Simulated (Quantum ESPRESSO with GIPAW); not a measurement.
## Rb2GeF6: NMR parameters from first principles

Wanted: NMR shieldings for each site of Rb2GeF6.

Calculated with Quantum ESPRESSO with GIPAW 8.0dev (patched build); DFT, PBEsol, plane-wave PAW (pslibrary 1.0.0 recipes), scalar-relativistic, GIPAW; a patched development version of the program.

## 1. The starting structure

Symmetry: Fm-3m, No. 225, cubic system. Conventional cell: a = 8.443 Å, b = 8.443 Å, c = 8.443 Å, α = 90.00°, β = 90.00°, γ = 90.00°. Rb has 12 F at 3.00 Å nearest. Ge has 6 F at 1.82 Å nearest. Nearest to F lie 1 Ge at 1.82 Å and 4 Rb at 3.00 Å. Farther neighbours and most contacts between anions are not listed.

The cell is a computed entry of the Materials Project; it need not be the form that is stable at ambient conditions.

This structure had its atoms relaxed beforehand (DFT, PBEsol, plane-wave PAW (pslibrary 1.0.0 recipes), Quantum ESPRESSO with GIPAW), starting from the database entry, since shieldings follow bond lengths closely.

## 2. Self-consistent run

First the ground state. The response equations take the occupied wavefunctions as exact, so conv_thr is set much tighter than for an energy. No empty states are asked for: the response is solved without them. The mesh has a spacing of 0.43 Å⁻¹ at most. The PAW files were made with ld1.x from the pslibrary 1.0.0 recipes, with GIPAW reconstruction switched on (the recipe of F slightly mended, as the packaged one fails to give a sound file).

Contents of scf.in:

```
&control
  calculation = 'scf'
  prefix = 'x'
  outdir = './tmp/'
  pseudo_dir = './'
/
&system
  ibrav = 0
  nat = 9
  ntyp = 3
  ecutwfc = 55
  ecutrho = 330
  nbnd = 37
/
&electrons
  conv_thr = 1.0d-10
  mixing_beta = 0.7
  electron_maxstep = 100
/
ATOMIC_SPECIES
  Rb 85.468 Rb.pbesol-spn-kjpaw_psl.1.0.0-gipaw.UPF
  Ge 72.630 Ge.pbesol-dn-kjpaw_psl.1.0.0-gipaw.UPF
  F 18.998 F.pbesol-n-kjpaw_psl.1.0.0-gipaw.UPF
CELL_PARAMETERS angstrom
  0.00000000 4.22133612 4.22133612
  4.22133612 0.00000000 4.22133612
  4.22133612 4.22133612 0.00000000
ATOMIC_POSITIONS crystal
  Rb 0.25000000 0.25000000 0.25000000
  Rb 0.75000000 0.75000000 0.75000000
  Ge -0.00000000 -0.00000000 0.00000000
  F 0.78445857 0.21554143 0.21554143
  F 0.21554143 0.78445857 0.78445857
  F 0.21554143 0.21554143 0.78445857
  F 0.21554143 0.78445857 0.21554143
  F 0.78445857 0.21554143 0.78445857
  F 0.78445857 0.78445857 0.21554143
K_POINTS automatic
  3 3 3 0 0 0
```

On the command line:

```console
$ mpirun -np 4 pw.x -nk 4 -in scf.in > scf.out
```

The log of the run:

```text
using ibrav=0 with symmetry is DISCOURAGED, use correct ibrav instead

     bravais-lattice index     =            0
     lattice parameter (alat)  =      11.2814  a.u.
     unit-cell volume          =    1015.2579 (a.u.)^3
     number of atoms/cell      =            9
     number of atomic types    =            3
     number of electrons       =        74.00
     number of Kohn-Sham states=           37
     kinetic-energy cutoff     =      55.0000  Ry
     charge density cutoff     =     330.0000  Ry
     scf convergence threshold =      1.0E-10
     mixing beta               =       0.7000
     number of iterations used =            8  plain     mixing
     Exchange-correlation= SLA-PW-PSX-PSC
                           (   1   4  10   8   0   0   0)
[...]
Rb                9.00    85.46800     Rb( 1.00)
     Ge               14.00    72.63000     Ge( 1.00)
     F                 7.00    18.99800     F ( 1.00)

     48 Sym. Ops., with inversion, found
[...]
number of k points=     4
[...]
Dense  grid:   102875 G-vectors     FFT dimensions: (  72,  72,  72)

     Smooth grid:    55849 G-vectors     FFT dimensions: (  54,  54,  54)

     Check: negative core charge=   -0.000003

     Initial potential from superposition of free atoms

     starting charge      73.9551, renormalised to      74.0000
     Starting wfcs are   49 randomized atomic wfcs

     Self-consistent Calculation

     iteration #  1     ecut=    55.00 Ry     beta= 0.70
     Davidson diagonalization with overlap
     ethr =  1.00E-02,  avg # of iterations =  2.0

     total energy              =   -1137.84686431 Ry
     estimated scf accuracy    <       0.94219194 Ry

     iteration #  2     ecut=    55.00 Ry     beta= 0.70
     Davidson diagonalization with overlap
     ethr =  1.27E-03,  avg # of iterations =  3.0

     total energy              =   -1138.14310002 Ry
     estimated scf accuracy    <       0.93251519 Ry

     iteration #  3     ecut=    55.00 Ry     beta= 0.70
     Davidson diagonalization with overlap
     ethr =  1.26E-03,  avg # of iterations =  2.2

     total energy              =   -1138.30677675 Ry
     estimated scf accuracy    <       0.00735909 Ry

[...]
total energy              =   -1138.31279321 Ry
[...]
iteration # 10     ecut=    55.00 Ry     beta= 0.70
     Davidson diagonalization with overlap
     ethr =  8.01E-12,  avg # of iterations =  4.0

     total energy              =   -1138.31279322 Ry
     estimated scf accuracy    <          3.7E-09 Ry

     iteration # 11     ecut=    55.00 Ry     beta= 0.70
     Davidson diagonalization with overlap
     ethr =  5.03E-12,  avg # of iterations =  2.2

     End of self-consistent calculation
     [one-electron energies left out]

!    total energy              =   -1138.31279322 Ry
     total all-electron energy =    -17308.521321 Ry
     estimated scf accuracy    <          4.0E-11 Ry

     The total energy is the sum of the following terms:
     one-electron contribution =    -420.56531276 Ry
     hartree contribution      =     254.46181130 Ry
     xc contribution           =    -134.32041132 Ry
     ewald contribution        =    -302.65094351 Ry
     one-center paw contrib.   =    -535.23793692 Ry

     convergence has been achieved in  11 iterations
[...]
JOB DONE.
```

Wall time 23 s (4 MPI ranks of Arm Neoverse V1, shared host); peak memory 0.84 GiB; 93 s of CPU time.

It converged in 11 cycles to an estimated accuracy of 4e-11 Ry, on 4 irreducible k-points.

## 3. Magnetic response

A uniform field breaks periodicity, so gipaw.x applies it as a wave of small q and takes the limit. It solves for the first-order states, builds the induced current and gets the field at each nucleus by Biot–Savart; the PAW spheres add what the smooth waves miss near the nuclei. pawproj makes the reconstruction use the PAW data sets' own projectors.

Contents of nmr.in:

```
&inputgipaw
  job = 'nmr'
  prefix = 'x'
  tmp_dir = './tmp/'
  restart_mode = 'from_scratch'
  verbosity = 'low'
  q_gipaw = 0.01
  spline_ps = .true.
  conv_threshold = 1.0d-11
  use_nmr_macroscopic_shape = .false.
  pawproj(1) = .true.
  pawproj(2) = .true.
  pawproj(3) = .true.
/
```

On the command line:

```console
$ mpirun -np 4 gipaw.x -in nmr.in > nmr.out
```

The log of the run:

```text
[banner, memory and clock lines left out]
[a note of our patched build left out]

     Parallelizing q-star over 1 images

     IMPORTANT: XC functional enforced from input :
     Exchange-correlation= PBESOL
                           (   1   4  10   8   0   0   0)
     Any further DFT definition will be discarded
     Please, verify this is what you really want

     Check: negative core charge=   -0.000003
[...]
projs nearly linearly dependent: l=0  n1,n2= 1, 2  s=  0.99580793
[...]
alpha_pv=     44.9247 eV

     spline_ps is .false., expect some extrapolation errors

     q-space interpolation up to    66.00 Rydberg

     GIPAW job: nmr
     NMR macroscopic correction: no
[...]
Computing the magnetic susceptibility     isolve=0    ethr=  0.1000E-10
     Starting from scratch
     k-point #    1 of     4      pool #  1    cpu time:       1.7
[...]
End of magnetic susceptibility calculation

     f-sum rule (1st term):
           -60.5830          0.0000          0.0000
             0.0000        -60.5830          0.0000
             0.0000          0.0000        -60.5830

     f-sum rule (2nd term):
            -2.2940          0.0000         -0.0000
            -0.0000         -2.2940          0.0000
             0.0000          0.0000         -2.2940

     f-sum rule (should be   -62.8595):
           -62.8770          0.0000          0.0000
             0.0000        -62.8770          0.0000
             0.0000          0.0000        -62.8770

[... susceptibilities left out ...]
     Contributions to the NMR chemical shifts: -------------------------------

     Macroscopic shape contribution in ppm:                    0.00
             0.0000          0.0000          0.0000
             0.0000          0.0000          0.0000
             0.0000          0.0000          0.0000

     Core contribution in ppm:

     Atom  1  Rb  pos: (  0.353553  0.353553  0.353553)  core sigma:        3326.77
     Atom  2  Rb  pos: (  1.060660  1.060660  1.060660)  core sigma:        3326.77
     Atom  3  Ge  pos: (  0.000000  0.000000  0.000000)  core sigma:        2450.56
     Atom  4  F   pos: (  0.304822  0.707107  0.707107)  core sigma:         305.83
     Atom  5  F   pos: (  1.109392  0.707107  0.707107)  core sigma:         305.83
     Atom  6  F   pos: (  0.707107  0.707107  0.304822)  core sigma:         305.83
     Atom  7  F   pos: (  0.707107  0.304822  0.707107)  core sigma:         305.83
     Atom  8  F   pos: (  0.707107  1.109392  0.707107)  core sigma:         305.83
     Atom  9  F   pos: (  0.707107  0.707107  1.109392)  core sigma:         305.83

     Bare contribution in ppm:

     Atom  1  Rb  pos: (  0.353553  0.353553  0.353553)  bare sigma:         110.91
[...]
Atom  2  Rb  pos: (  1.060660  1.060660  1.060660)  bare sigma:         110.91
[...]
Atom  3  Ge  pos: (  0.000000  0.000000  0.000000)  bare sigma:          26.71
[...]
Atom  4  F   pos: (  0.304822  0.707107  0.707107)  bare sigma:          77.48
[...]
Atom  5  F   pos: (  1.109392  0.707107  0.707107)  bare sigma:          77.48
[...]
Atom  6  F   pos: (  0.707107  0.707107  0.304822)  bare sigma:          77.48
[...]
Atom  7  F   pos: (  0.707107  0.304822  0.707107)  bare sigma:          77.48
[...]
Atom  8  F   pos: (  0.707107  1.109392  0.707107)  bare sigma:          77.48
[...]
Atom  9  F   pos: (  0.707107  0.707107  1.109392)  bare sigma:          77.48
[...]
Diamagnetic contribution in ppm:

     Atom  1  Rb  pos: (  0.353553  0.353553  0.353553)  dia sigma:         -15.98
[...]
Atom  2  Rb  pos: (  1.060660  1.060660  1.060660)  dia sigma:         -15.98
[...]
Atom  3  Ge  pos: (  0.000000  0.000000  0.000000)  dia sigma:         283.97
[...]
Atom  4  F   pos: (  0.304822  0.707107  0.707107)  dia sigma:          42.89
[...]
Atom  5  F   pos: (  1.109392  0.707107  0.707107)  dia sigma:          42.89
[...]
Atom  6  F   pos: (  0.707107  0.707107  0.304822)  dia sigma:          42.89
[...]
Atom  7  F   pos: (  0.707107  0.304822  0.707107)  dia sigma:          42.89
[...]
Atom  8  F   pos: (  0.707107  1.109392  0.707107)  dia sigma:          42.89
[...]
Atom  9  F   pos: (  0.707107  0.707107  1.109392)  dia sigma:          42.89
[...]
Paramagnetic contribution in ppm:

     Atom  1  Rb  pos: (  0.353553  0.353553  0.353553)  para sigma:        -964.14
[...]
Atom  2  Rb  pos: (  1.060660  1.060660  1.060660)  para sigma:        -964.14
[...]
Atom  3  Ge  pos: (  0.000000  0.000000  0.000000)  para sigma:         -18.01
[...]
Atom  4  F   pos: (  0.304822  0.707107  0.707107)  para sigma:         126.43
[...]
Atom  5  F   pos: (  1.109392  0.707107  0.707107)  para sigma:         126.43
[...]
Atom  6  F   pos: (  0.707107  0.707107  0.304822)  para sigma:         126.43
[...]
Atom  7  F   pos: (  0.707107  0.304822  0.707107)  para sigma:         126.43
[...]
Atom  8  F   pos: (  0.707107  1.109392  0.707107)  para sigma:         126.43
[...]
Atom  9  F   pos: (  0.707107  0.707107  1.109392)  para sigma:         126.43
[...]
Paramagnetic US occ-occ contribution in ppm:

     Atom  1  Rb  pos: (  0.353553  0.353553  0.353553)  para_oo sigma:          -2.53
[...]
Atom  2  Rb  pos: (  1.060660  1.060660  1.060660)  para_oo sigma:          -2.53
[...]
Atom  3  Ge  pos: (  0.000000  0.000000  0.000000)  para_oo sigma:         -13.20
[...]
Atom  4  F   pos: (  0.304822  0.707107  0.707107)  para_oo sigma:          -0.76
[...]
Atom  5  F   pos: (  1.109392  0.707107  0.707107)  para_oo sigma:          -0.76
[...]
Atom  6  F   pos: (  0.707107  0.707107  0.304822)  para_oo sigma:          -0.76
[...]
Atom  7  F   pos: (  0.707107  0.304822  0.707107)  para_oo sigma:          -0.76
[...]
Atom  8  F   pos: (  0.707107  1.109392  0.707107)  para_oo sigma:          -0.76
[...]
Atom  9  F   pos: (  0.707107  0.707107  1.109392)  para_oo sigma:          -0.76
[...]
Paramagnetic US L_R Q_R contribution in ppm:

     Atom  1  Rb  pos: (  0.353553  0.353553  0.353553)  para_lq sigma:         716.51
[...]
Atom  2  Rb  pos: (  1.060660  1.060660  1.060660)  para_lq sigma:         716.51
[...]
Atom  3  Ge  pos: (  0.000000  0.000000  0.000000)  para_lq sigma:       -1213.10
[...]
Atom  4  F   pos: (  0.304822  0.707107  0.707107)  para_lq sigma:        -327.23
[...]
Atom  5  F   pos: (  1.109392  0.707107  0.707107)  para_lq sigma:        -327.23
[...]
Atom  6  F   pos: (  0.707107  0.707107  0.304822)  para_lq sigma:        -327.23
[...]
Atom  7  F   pos: (  0.707107  0.304822  0.707107)  para_lq sigma:        -327.23
[...]
Atom  8  F   pos: (  0.707107  1.109392  0.707107)  para_lq sigma:        -327.23
[...]
Atom  9  F   pos: (  0.707107  0.707107  1.109392)  para_lq sigma:        -327.23
[...]
Total NMR chemical shifts in ppm: ---------------------------------------
     (adopting the Simpson convention for anisotropy and asymmetry)-----------

     Atom  1  Rb  pos: (  0.353553  0.353553  0.353553)  Total sigma:        3171.54
          3171.5423         -0.0000          0.0000
            -0.0000       3171.5423         -0.0000
             0.0000         -0.0000       3171.5423

     Rb      1    anisotropy:     -0.00    eta:    0.0000
[...]
Atom  2  Rb  pos: (  1.060660  1.060660  1.060660)  Total sigma:        3171.54
[... its tensor is left out ...]
     Atom  3  Ge  pos: (  0.000000  0.000000  0.000000)  Total sigma:        1516.92
          1516.9230         -0.0000          0.0000
             0.0000       1516.9230         -0.0000
             0.0000         -0.0000       1516.9230

     Ge      3    anisotropy:      0.00    eta:    0.0000
[...]
Atom  4  F   pos: (  0.304822  0.707107  0.707107)  Total sigma:         224.64
           313.7164         -0.0000          0.0000
             0.0000        180.0992         -0.0000
             0.0000         -0.0000        180.0992

     F       4    anisotropy:    133.62    eta:    0.0000
[...]
Atom  5  F   pos: (  1.109392  0.707107  0.707107)  Total sigma:         224.64
[... its tensor is left out ...]
     Atom  6  F   pos: (  0.707107  0.707107  0.304822)  Total sigma:         224.64
[... its tensor is left out ...]
     Atom  7  F   pos: (  0.707107  0.304822  0.707107)  Total sigma:         224.64
[... its tensor is left out ...]
     Atom  8  F   pos: (  0.707107  1.109392  0.707107)  Total sigma:         224.64
[... its tensor is left out ...]
     Atom  9  F   pos: (  0.707107  0.707107  1.109392)  Total sigma:         224.64
[... its tensor is left out ...]
```

Wall time 2.9 min (4 MPI ranks); peak memory 0.64 GiB.

The f-sum rule is met to 0.018 of 62.9 (0.03 %). Converged shieldings require that this miss be small, but a small miss does not prove them.

From the symmetric part of each tensor, with principal values σ11 ≤ σ22 ≤ σ33: σ_iso is their mean, the span is σ33 − σ11 and the skew 3(σ_iso − σ22)/span. (gipaw.x prints an anisotropy in another convention.)

| site | atom no. | atoms in cell | σ_iso (ppm) | span (ppm) | skew |
| --- | --- | --- | --- | --- | --- |
| Rb | 1 | 2 | 3172 | 0 | - |
| Ge | 3 | 1 | 1517 | 0 | - |
| F | 4 | 6 | 224.6 | 133.6 | 1.00 |

The macroscopic shape term is switched off. For a spherical sample the valence susceptibility of this run would add about 8 ppm to every site, a rough estimate, since the susceptibility converges slowly and lacks part of the PAW terms. Differences within the crystal don't depend on it, but shieldings of different compounds can't be compared to better than a few ppm without it.

Rb and Ge sit on cubic site symmetry, where the tensor must be isotropic. An axis of order three or more runs through F, so two principal values coincide and the skew is ±1. In this run the largest span is that of F (site symmetry 4mm), with principal values 180.1, 180.1 and 313.7 ppm. On F the most shielded direction lies along its short bond to Ge: a field along the bond can't mix the bonding orbital with those across it, so the paramagnetic term is smallest there.

How the isotropic values are made up (ppm). The core part is that of the free atom's core; bare is the current of the smooth valence states; the last two are what the PAW spheres add to the diamagnetic and the paramagnetic current:

| site | core | bare | reconstruction, dia | reconstruction, para |
| --- | --- | --- | --- | --- |
| Rb | 3326.8 | 110.9 | -16.0 | -250.2 |
| Ge | 2450.6 | 26.7 | 284.0 | -1244.3 |
| F | 305.8 | 77.5 | 42.9 | -201.6 |

## 4. Sites, surroundings and shifts

Covalently bonded atoms count as neighbours within 1.18 times the sum of their radii. Otherwise a cation's neighbours lie within 1.2 times its shortest bond (1.3 for large cations, each anion's radius taken off where they differ), and an anion's are the cations that count it.

```csv
site,atom no.,atoms in cell,surroundings,bonds (Å),σ_iso (ppm)
Rb,1,2,RbF12,2.999,3172
Ge,3,1,GeF6,1.820,1517
F,4,6,bound to GeRb4,1.82 to 3.00,224.6
```

Simulated spectrum: 19F MAS at 62.5 kHz, 20 T (801.6 MHz), lines broadened by 2 ppm; the axis counts ppm from the isotropic position of F, as −Δσ; rigid lattice, with dipolar and J couplings left out. Its lines over 1.5 % of the strongest:

| offset (ppm) | area |
| --- | --- |
| 78.0 | 0.11 |
| 0.0 | 1.00 |
| -78.0 | 0.08 |
| -155.9 | 0.02 |

Spinning sidebands lie 78.0 ppm apart.

## 5. What the settings change

Each row names what was changed: another mesh tests the sampling of the zone.

Changes of σ_iso (ppm) against the run above (PBEsol, cutoffs 55 and 330 Ry, mesh 3×3×3, 13 min). Times are CPU times of pw.x and gipaw.x together, on 4 MPI ranks of Arm Neoverse V1, shared host; on a shared host they are rough. A run is marked as doubtful where the f-sum miss passes 0.015 electrons, or that much for each three atoms in larger cells (with Tl, Pb, Hg, Bi or Sn a third of that, or a mesh spacing over 0.26 Å⁻¹), or where the susceptibility is unphysically large.

```csv
run,CPU time,f-sum miss,Rb,Ge,F
mesh 4×4×4,25 min,0.015,+0.7,+0.0,+0.3
mesh 2×2×2 (marked),10 min,0.12,-16.1,-2.6,-8.3
```

The largest move is -16.1 ppm, on Rb, from mesh 2×2×2.

## 6. What came out

- 19F shielding without shape term: 224.6 ppm
- 87Rb shielding without shape term: 3172 ppm
- 73Ge shielding without shape term: 1517 ppm

What this shows: 19F has one site (bound to GeRb4), with isotropic shielding 224.6 ppm (shape term left out). A shift needs a reference, δ = σ_ref − σ, fixed on measured compounds; for 19F of this kind at this level too few were at hand, or they scattered too widely about a line, so none is given. Going to mesh 4×4×4 changes no isotropic shielding by more than 0.67 ppm, so the main run is converged in that respect. A higher cutoff was not carried through on these files. The scalar-relativistic files are used with non-relativistic response operators, which weighs most on the heavy atoms' own shieldings. This build of gipaw.x prints that it is not audited and that its numbers are no references by themselves. It also reports spline_ps as false although the input sets it; why was not traced.

[Banner, clock, file and message-heading lines were taken out of the pw.x and gipaw.x logs.]

[Logs are printed without paths, hosts, clocks, repeated set-up lines and the standing remarks that a program may print on its own settings, such as how far it seeks lower states.]

[Hosts, paths, dates, database ids (printed as entryN), source tags and the programs' standing remarks are cut or masked in the printed files.]

[Where no reference line passes its bar on scatter, no shift is given, so a measured shift of this compound may stand uncompared.]
